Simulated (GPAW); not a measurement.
# CaSi2 (R-3m): the Si K absorption edge

What does one-electron theory with a core hole give for the Si K edge of CaSi2 (R-3m)?

Calculated with GPAW 26.7.0; X-ray absorption from dipole matrix elements to empty bands, plane-wave PAW LDA.

**1. Starting point**

The structure is trigonal, space group R-3m (No. 166). Conventional cell: a = 3.838 Å, b = 3.838 Å, c = 15.836 Å, α = 90.00°, β = 90.00°, γ = 120.00°. Nearest to Ca lie 8 Si at 3.10 to 3.12 Å. Nearest to Si lie 3 Si at 2.41 Å and 4 Ca at 3.10 to 3.12 Å. Farther neighbours are not listed.

**2. The field without a hole**

A plain self-consistent run shows whether there is a gap, which decides the set-up of the core-hole run.

The input, scf.py:

```python
import numpy as np
from ase import Atoms
from ase.parallel import parprint, paropen
from gpaw import GPAW, PW, FermiDirac, Mixer, MixerDif, setup_paths
from gpaw.test import gen
setup_paths.insert(0, '.')
gen('Si', name='nch1s', xcname='LDA', corehole=(1, 0, 0), write_xml=True)
from gpaw.mpi import world
world.barrier()

atoms = Atoms('CaSi2',
    cell=[[1.91913073, 1.10801065, 5.27851329],
     [-1.91913073, 1.10801065, 5.27851329],
     [0, -2.21602129, 5.27851329]],
    scaled_positions=[[0, 0, 0],
     [0.19683955, 0.19683955, 0.19683955],
     [0.80316045, 0.80316045, 0.80316045]],
    pbc=True)
atoms.calc = calc = GPAW(legacy_gpaw=True, mode=PW(430), xc='LDA', setups={1: 'nch1s'},
    kpts={'size': (8, 8, 8), 'gamma': True}, occupations=FermiDirac(0.05),
    charge=0, mixer=Mixer(0.1, 5, 50), maxiter=150,
    convergence={'density': 0.0001}, txt='scf.txt')
energy = atoms.get_potential_energy() + calc.get_reference_energy()
ef = calc.get_fermi_level()
out = dict(energy=energy, fermi=ef, forces=atoms.get_forces().tolist())
parprint(f'all-electron energy {energy:.4f} eV, Fermi level {ef:.4f} eV')
ev = np.array([[calc.get_eigenvalues(k, s) for k in range(len(calc.get_ibz_k_points()))] for s in range(calc.get_number_of_spins())])
out['homo'], out['lumo'], out['counts'] = ev[ev < ef].max(), ev[ev > ef].min(), sorted(set((ev < ef).sum((0, 2)).tolist()))
out['filled'] = (ev[:, 0] < ef).sum(1).tolist()
import json
with paropen('out.json', 'w') as f:
    json.dump(out, f)
```

Run with:

```
OMP_NUM_THREADS=1 mpirun -n 4 gpaw python scf.py
```

Numbers of over 12 decimals in the logs are rounded to 6 here.

Output:

```text
Input parameters:
  convergence: {density: 0.0001}
  kpts: {gamma: True,
         size: (8, 8, 8)}
  maxiter: 150
  mixer: {backend: pulay,
          beta: 0.1,
          method: separate,
          nmaxold: 5,
          weight: 50}
  mode: {ecut: 430.0,
         name: pw}
  occupations: {fixmagmom: False,
                name: fermi-dirac,
                width: 0.05}
  setups: {1: nch1s}

Initialize ...

[... PAW data sets ...]

Reference energy: -34183.839229  # eV

Spin-paired calculation

[... convergence settings ...]
Symmetries present (total): 2
  [... symmetry matrices ...]

512 k-points: 8 x 8 x 8 Monkhorst-Pack grid + [1/16,1/16,1/16]
150 k-points in the irreducible part of the Brillouin zone
       k-points in crystal coordinates                weights
   0:     0.00000000    0.00000000    0.00000000          1/512
   1:     0.00000000    0.00000000    0.12500000          2/512
   2:     0.00000000    0.00000000    0.25000000          2/512
   3:     0.00000000    0.00000000    0.37500000          2/512
   4:     0.00000000    0.00000000    0.50000000          1/512
   5:     0.12500000   -0.12500000    0.00000000          2/512
   6:     0.12500000   -0.12500000    0.12500000          4/512
   7:     0.12500000   -0.12500000    0.25000000          4/512
   8:     0.12500000   -0.12500000    0.37500000          4/512
   9:     0.12500000   -0.12500000    0.50000000          2/512
          ...
 149:     0.50000000    0.50000000    0.50000000          1/512

Wave functions: Plane wave expansion
  Cutoff energy: 430.000 eV
  Number of coefficients (min, max): 1352, 1395
  Pulay-stress correction: 0.000000 eV/Ang^3 (de/decut=0.000000)
  Using FFTW library
  Wavefunction extrapolation:
    Improved wavefunction reuse through dual PAW basis

Occupation numbers: Fermi-Dirac:
  width: 0.0500  # eV

Eigensolver
   Davidson(niter=2)

Densities:
  Coarse grid: 28*28*28 grid
  Fine grid: 56*56*56 grid
  Total Charge: 0.000000

Density mixing:
  Method: separate
  Backend: pulay
  Linear mixing parameter: 0.1
  old densities: 5
  Width of damping distribution: 1.1
  Damping of long wavelength oscillations: 50

[... Hamiltonian set-up ...]
Number of atoms: 3
Number of atomic orbitals: 13
Number of bands in calculation: 13
Number of valence electrons: 18
Bands to converge: occupied

... initialized

Initializing position-dependent things.

Density initialized from atomic densities
Creating initial wave functions:
  13 bands from LCAO basis set

       Si

       Si

       Ca

Atomic positions and initial magnetic moments

Positions:
   0 Ca     0.000000    0.000000    0.000000    ( 0.0000,  0.0000,  0.0000)
   1 Si    -0.000000    0.000000    3.117061    ( 0.0000,  0.0000,  0.0000)
   2 Si    -0.000000    0.000000   12.718479    ( 0.0000,  0.0000,  0.0000)

Unit cell:
           periodic     x           y           z      points  spacing
  1. axis:    yes    1.919131    1.108011    5.278513    28     0.1162
  2. axis:    yes   -1.919131    1.108011    5.278513    28     0.1162
  3. axis:    yes    0.000000   -2.216021    5.278513    28     0.1162

  Lengths:   5.724810   5.724810   5.724810
  Angles:   39.173104  39.173104  39.173104

Effective grid spacing dv^(1/3) = 0.1453

iter:   1   -15.407109
iter:   2   -15.518635   -0.72  -1.04
iter:   3   -15.494002   -1.21  -1.11
iter:   4   -15.511593   -1.58  -1.25
iter:   5   -15.482100   -2.87  -1.70
iter:   6   -15.480594   -3.29  -2.17
iter:   7   -15.480432c  -3.85  -2.33
iter:   8   -15.479746c  -4.58  -2.66
iter:   9   -15.479792c  -4.32  -3.08
iter:  10   -15.479705c  -5.83  -3.08
iter:  11   -15.479689c  -5.77  -3.40
iter:  12   -15.479690c  -6.84  -4.04c
iter:  13   -15.479690c  -7.86c -4.43c

Converged after 13 iterations.

Dipole moment: (0.000000, -0.000000, -0.000000) |e|*Ang

Energy contributions relative to reference atoms: (reference = -34183.839229)

Kinetic:        +13.562976
Potential:       -9.059050
External:        +0.000000
XC:             -19.349206
Entropy (-ST):   -0.007232
Local:           -0.630793
SIC:             +0.000000
--------------------------
Free energy:    -15.483306
Extrapolated:   -15.479690

Showing only first 2 kpts
 Kpt  Band  Eigenvalues  Occupancy
  0     7      4.57955    2.00000
  0     8      4.57955    2.00000
  0     9      7.41881    0.00000
  0    10      8.50518    0.00000

  1     7      3.52070    2.00000
  1     8      4.27463    2.00000
  1     9      7.68288    0.00000
  1    10      7.99940    0.00000

Fermi level: 5.53796

No gap
No difference between direct/indirect transitions

Forces in eV/Ang:
  0 Ca    0.00000   -0.00000   -0.00000
  1 Si    0.00000   -0.00000    0.05182
  2 Si    0.00000    0.00000   -0.05182
Scalar-relativistic atomic LDA calculation for Si (Silicon, Z=14)
Core hole in 1s state (1s occupation: 2.0)
450 radial gridpoints.
|------------------------------------------------|
|------------------------------------------------|
[... the atom generator's iteration count ...]

Energy contributions:
-------------------------
Kinetic:     +289.200818
XC:           -19.595459
Potential:   -558.407745
-------------------------
Total:       -288.802385

state      eigenvalue         ekin         rmax
-----------------------------------------------
1s^2.0 :   -65.348349    92.179850        0.073
2s^2.0 :    -5.098251    13.047377        0.456
2p^6.0 :    -3.513548    12.237934        0.387
3s^2.0 :    -0.399754     1.628943        1.773
3p^2.0 :    -0.152955     1.030438        2.146
-----------------------------------------------
(units: Bohr and Hartree)

Generating PAW setup
Kinetic energy of the core from tauc = 284.492433
Cutoffs:
rc(s)=2.000
rc(p)=2.000
rc(d)=2.000
rc(vbar)=1.800
rc(comp)=2.000
rc(nct)=2.000

Kinetic energy of the core states: 283.882055
Charge: 0.0
Core electrons: 10.0
Valence electrons: 4.0
Pseudo-core charge: 0.185992
Shape function alpha=2.500
Pseudo-electron charge 4.425116
state    eigenvalue         norm
--------------------------------
3s(2) :    -0.399754     1.114161
*s    :     0.600246
3p(2) :    -0.152955     1.005401
*p    :     0.847045
*d    :     0.000000
--------------------------------

Diagonalizing with gridspacing h=0.050

state   all-electron     PAW
-------------------------------
3s:      -0.399754    -0.399911
3p:      -0.152955    -0.153089
*d:                    0.032715
*f:                    0.069217
-------------------------------
all-electron energy -34199.3189 eV, Fermi level 5.5380 eV
```

Run time: 20 s. Hardware: 4 MPI ranks of Arm Neoverse V2, shared host; peak memory 0.2 GiB.

The mesh shows no gap, so the system is treated as a metal and the core electron is put at the Fermi level (neutral cell).

**3. Spectrum without a core hole, Si atom 2**

This cheap baseline ignores the attraction of the hole: it shows the absorber's empty states as they are in the ground state. The data set with a hole of occupation 0 only carries the core orbital.

The absorber has 3 Si at 2.41 Å (pyramidal, site symmetry 3m).

The input, xas.py:

```python
import numpy as np
from ase import Atoms
from ase.parallel import parprint, paropen
from gpaw import GPAW, PW, FermiDirac, Mixer, MixerDif, setup_paths
from gpaw.test import gen
setup_paths.insert(0, '.')
gen('Si', name='nch1s', xcname='LDA', corehole=(1, 0, 0), write_xml=True)
from gpaw.mpi import world
world.barrier()

atoms = Atoms('CaSi2',
    cell=[[1.91913073, 1.10801065, 5.27851329],
     [-1.91913073, 1.10801065, 5.27851329],
     [0, -2.21602129, 5.27851329]],
    scaled_positions=[[0, 0, 0],
     [0.19683955, 0.19683955, 0.19683955],
     [0.80316045, 0.80316045, 0.80316045]],
    pbc=True)
atoms.calc = calc = GPAW(legacy_gpaw=True, mode=PW(430), xc='LDA', setups={1: 'nch1s'},
    kpts={'size': (10, 10, 10), 'gamma': True}, occupations=FermiDirac(0.1),
    charge=0, mixer=Mixer(0.1, 5, 50), maxiter=150,
    convergence={'density': 0.0001}, txt='scf.txt')
energy = atoms.get_potential_energy() + calc.get_reference_energy()
ef = calc.get_fermi_level()
out = dict(energy=energy, fermi=ef, forces=atoms.get_forces().tolist())
parprint(f'all-electron energy {energy:.4f} eV, Fermi level {ef:.4f} eV')
ev = np.array([[calc.get_eigenvalues(k, s) for k in range(len(calc.get_ibz_k_points()))] for s in range(calc.get_number_of_spins())])
out['homo'], out['lumo'], out['counts'] = ev[ev < ef].max(), ev[ev > ef].min(), sorted(set((ev < ef).sum((0, 2)).tolist()))
out['filled'] = (ev[:, 0] < ef).sum(1).tolist()

from ase.units import Ha
from gpaw.xas import dipole_matrix_elements
nb = int(calc.get_number_of_electrons() / 2) + 43
top, nb = nb, nb + 8 + nb // 12
nscf = calc.fixed_density(kpts={'size': (8, 8, 8), 'gamma': True}, nbands=nb,
    convergence={'bands': top, 'eigenstates': 1e-5}, maxiter=60, txt='nscf.txt')
cell = atoms.cell.array
ops = [cell.T @ U.T @ np.linalg.inv(cell.T) for U in nscf.wfs.kd.symmetry.op_scc]
E = np.arange(-25, 34, 0.1)
fwhm = np.interp(E, [4, 25], [0.9, 3.5])
Y, X, zero, highest = 0, 0, 1e9, 1e9
for spin in range(nscf.get_number_of_spins()):
    wfs = nscf.wfs
    A = dipole_matrix_elements(wfs.setups[1])
    eps = np.zeros((wfs.kd.nibzkpts, nb))
    d = np.zeros((3, A.shape[1], wfs.kd.nibzkpts, nb), complex)
    for kpt in wfs.kpt_u:
        if kpt.s == spin and 1 in kpt.P_ani:
            eps[kpt.k] = kpt.eps_n * Ha
            d[:, :, kpt.k] = (kpt.weight * wfs.nspins / 2) ** 0.5 * np.inner(A, kpt.P_ani[1])
    world.sum(eps)
    world.sum(d)
    T = np.einsum('amkn,bmkn->abkn', d, d.conj()).real
    T = sum(np.einsum('ai,ijkn,bj->abkn', R, T, R) for R in ops) / len(ops)
    empty = eps > ef
    zero, highest = min(zero, eps[empty].min()), min(highest, eps[:, top - 1].min())
    lines = [(eps, T, empty)] if spin == 0 else lines + [(eps, T, empty)]
for eps, T, empty in lines:
    f = np.einsum('aakn->akn', T).reshape(3, -1)
    x = eps.ravel() - zero
    w = np.interp(x, E, fwhm) / 2.35482
    g = np.exp(-0.5 * ((E[:, None] - x) / w) ** 2) / (w * (2 * np.pi) ** 0.5)
    Y = Y + (f * empty.ravel()) @ g.T
    X = X + (f * ~empty.ravel()) @ g.T
out.update(E=E.round(2).tolist(), xas=Y.tolist(), xes=X.tolist(), zero=zero, valid=highest - zero, nk=len(eps), nb=nb)
for i in range(0, len(E), 10):
    parprint(f'{E[i]:7.2f}', *(f'{v:10.3e}' for v in Y[:, i]))
import json
with paropen('out.json', 'w') as f:
    json.dump(out, f)
```

Run with:

```
OMP_NUM_THREADS=1 mpirun -n 4 gpaw python xas.py
```

Output:

```text
Input parameters:
  convergence: {density: 0.0001}
  kpts: {gamma: True,
         size: (10, 10, 10)}
  maxiter: 150
  mixer: {backend: pulay,
          beta: 0.1,
          method: separate,
          nmaxold: 5,
          weight: 50}
  mode: {ecut: 430.0,
         name: pw}
  occupations: {fixmagmom: False,
                name: fermi-dirac,
                width: 0.1}
  setups: {1: nch1s}

Initialize ...

[...]
*p    :     0.847045
*d    :     0.000000
--------------------------------

Diagonalizing with gridspacing h=0.050

state   all-electron     PAW
-------------------------------
3s:      -0.399754    -0.399911
3p:      -0.152955    -0.153089
*d:                    0.032715
*f:                    0.069217
-------------------------------
all-electron energy -34199.3222 eV, Fermi level 5.5197 eV
[...]
32.00  3.848e-06  3.848e-06  3.906e-06
  33.00  3.684e-06  3.684e-06  3.924e-06
[key lines of the parts left out:]
Converged after 13 iterations.
Dipole moment: (0.000000, -0.000000, -0.000000) |e|*Ang
Free energy:    -15.495146
Fermi level: 5.51971
```

Run time: 88 s. Hardware: 4 MPI ranks; peak memory 0.39 GiB; 5.8 min of CPU time.

The Si K spectrum, Si atom 2, no core hole (energy from the lowest empty level; intensity scaled to a mean of 1 over the first 20 eV; polarised curves are means over the symmetry-equivalent atoms):

```csv
E (eV),isotropic,ε ⊥ c,ε ∥ c
-2.0,0.00,0.00,0.00
-1.5,0.00,0.00,0.00
-1.0,0.00,0.00,0.00
-0.5,0.04,0.02,0.07
0.0,0.18,0.12,0.29
0.5,0.36,0.32,0.44
1.0,0.45,0.46,0.45
1.5,0.60,0.66,0.46
2.0,0.87,1.04,0.53
2.5,0.88,1.10,0.45
3.0,0.80,1.03,0.34
3.5,0.83,1.07,0.35
4.0,0.96,1.17,0.54
4.5,1.14,1.26,0.89
5.0,1.26,1.27,1.23
5.5,1.32,1.26,1.44
6.0,1.37,1.21,1.70
6.5,1.36,1.08,1.92
7.0,1.34,1.05,1.93
7.5,1.39,1.18,1.80
8.0,1.37,1.26,1.59
8.5,1.25,1.17,1.40
9.0,1.12,1.03,1.31
9.5,1.06,0.96,1.25
10.0,1.04,0.99,1.14
10.5,1.05,1.07,0.99
11.0,1.05,1.15,0.86
11.5,1.04,1.18,0.76
12.0,0.98,1.12,0.70
12.5,0.91,1.02,0.67
13.0,0.86,0.95,0.68
13.5,0.88,0.95,0.73
14.0,0.95,1.02,0.81
14.5,1.02,1.09,0.89
15.0,1.04,1.10,0.92
15.5,1.00,1.05,0.91
16.0,0.95,0.99,0.87
16.5,0.93,0.97,0.85
17.0,0.96,1.02,0.83
17.5,1.01,1.10,0.83
18.0,1.04,1.15,0.81
18.5,1.02,1.14,0.80
19.0,0.98,1.07,0.80
19.5,0.92,0.98,0.82
20.0,0.88,0.90,0.86
20.5,0.86,0.84,0.91
21.0,0.87,0.82,0.96
21.5,0.88,0.81,1.01
22.0,0.89,0.81,1.05
22.5,0.89,0.81,1.07
23.0,0.89,0.80,1.07
23.5,0.88,0.79,1.06
24.0,0.88,0.79,1.04
24.5,0.87,0.81,1.01
25.0,0.89,0.83,0.99
25.5,0.91,0.87,0.98
26.0,0.94,0.92,0.97
26.5,0.96,0.96,0.97
27.0,0.98,0.98,0.96
27.5,0.97,0.98,0.94
28.0,0.94,0.96,0.90
28.5,0.89,0.91,0.85
29.0,0.84,0.86,0.80
```

Main maxima below 24 eV (height): 2.3 eV (0.91), 6.2 eV (1.38), 7.7 eV (1.40), 14.9 eV (1.04) and 18.1 eV (1.04). A K edge sees empty p states on the absorber.

The same matrix elements for filled bands give the Si K emission of Si atom 2 (ground-state approximation; energy from the lowest empty level, largest value 1):

```csv
E (eV),emission
-24.00,0.00
-23.25,0.00
-22.50,0.00
-21.75,0.00
-21.00,0.00
-20.25,0.00
-19.50,0.00
-18.75,0.00
-18.00,0.00
-17.25,0.00
-16.50,0.00
-15.75,0.00
-15.00,0.00
-14.25,0.00
-13.50,0.00
-12.75,0.00
-12.00,0.00
-11.25,0.00
-10.50,0.02
-9.75,0.04
-9.00,0.07
-8.25,0.04
-7.50,0.07
-6.75,0.14
-6.00,0.10
-5.25,0.12
-4.50,0.22
-3.75,0.55
-3.00,0.88
-2.25,0.95
-1.50,0.95
-0.75,0.47
0.00,0.07
0.75,0.00
1.50,0.00
2.25,0.00
3.00,0.00
```

Emission maxima: -1.8 eV (1.00).

**4. Reference energy of the supercell**

The photon energy needs a difference of total energies, so the cell and mesh of the coming hole run are first run without a hole.

scf.py, as its differences from that of step 2:

```diff
@@ -10,12 +10,21 @@
 
-atoms = Atoms('CaSi2',
-    cell=[[1.91913073, 1.10801065, 5.27851329],
-     [-1.91913073, 1.10801065, 5.27851329],
-     [0, -2.21602129, 5.27851329]],
+atoms = Atoms('Ca4Si8',
+    cell=[[0, -4.43204258, -5.27851329],
+     [3.83826147, 2.21602129, -5.27851329],
+     [3.83826147, -2.21602129, 5.27851329]],
     scaled_positions=[[0, 0, 0],
-     [0.19683955, 0.19683955, 0.19683955],
-     [0.80316045, 0.80316045, 0.80316045]],
+     [0.5, 0.5, 0],
+     [0.5, 0, 0.5],
+     [0, 0.5, 0.5],
+     [0.80316045, 0.80316045, 0.19683955],
+     [0.30316045, 0.30316045, 0.19683955],
+     [0.30316045, 0.80316045, 0.69683955],
+     [0.80316045, 0.30316045, 0.69683955],
+     [0.19683955, 0.19683955, 0.80316045],
+     [0.69683955, 0.69683955, 0.80316045],
+     [0.69683955, 0.19683955, 0.30316045],
+     [0.19683955, 0.69683955, 0.30316045]],
     pbc=True)
-atoms.calc = calc = GPAW(legacy_gpaw=True, mode=PW(430), xc='LDA', setups={1: 'nch1s'},
-    kpts={'size': (8, 8, 8), 'gamma': True}, occupations=FermiDirac(0.05),
+atoms.calc = calc = GPAW(legacy_gpaw=True, mode=PW(430), xc='LDA', setups={4: 'nch1s'},
+    kpts={'size': (3, 3, 3), 'gamma': True}, occupations=FermiDirac(0.1),
     charge=0, mixer=Mixer(0.1, 5, 50), maxiter=150,
```

Run with:

```
OMP_NUM_THREADS=1 mpirun -n 4 gpaw python scf.py
```

Output:

```text
Input parameters:
  convergence: {density: 0.0001}
  kpts: {gamma: True,
         size: (3, 3, 3)}
  maxiter: 150
  mixer: {backend: pulay,
          beta: 0.1,
          method: separate,
          nmaxold: 5,
          weight: 50}
  mode: {ecut: 430.0,
         name: pw}
  occupations: {fixmagmom: False,
                name: fermi-dirac,
                width: 0.1}
  setups: {4: nch1s}

Initialize ...

[...]
3s(2) :    -0.399754     1.114161
*s    :     0.600246
3p(2) :    -0.152955     1.005401
*p    :     0.847045
*d    :     0.000000
--------------------------------

Diagonalizing with gridspacing h=0.050

state   all-electron     PAW
-------------------------------
3s:      -0.399754    -0.399911
3p:      -0.152955    -0.153089
*d:                    0.032715
*f:                    0.069217
-------------------------------
all-electron energy -136797.2217 eV, Fermi level 5.5562 eV
[key lines of the parts left out:]
Converged after 14 iterations.
Dipole moment: (-0.000000, 0.000000, -0.000000) |e|*Ang
Free energy:    -61.919297
Fermi level: 5.55616
```

The job ended after 18 s (4 MPI ranks; peak memory 0.23 GiB; 73 s of CPU time).

Reference energy: -136797.222 eV with the cores included.

(Continued in part 2 of 3.)

[Banner, clock and machine lines of the logs are left out without a mark of their own.]

[Logs are printed without paths, hosts, clocks, repeated set-up lines and the standing remarks that a program may print on its own settings, such as how far it seeks lower states.]

[Hosts, paths, dates, database ids (printed as entryN), source tags and the programs' standing remarks are cut or masked in the printed files.]

[Lists of maxima count a maximum above −3 eV only where it reaches 4 % of the highest in the window and stands out from its surroundings by 2 % of it (1.5 % where it reaches 55 %); shoulders and weaker maxima are passed over, and of the rest the first, up to two pre-edge ones and the few strongest are named.]
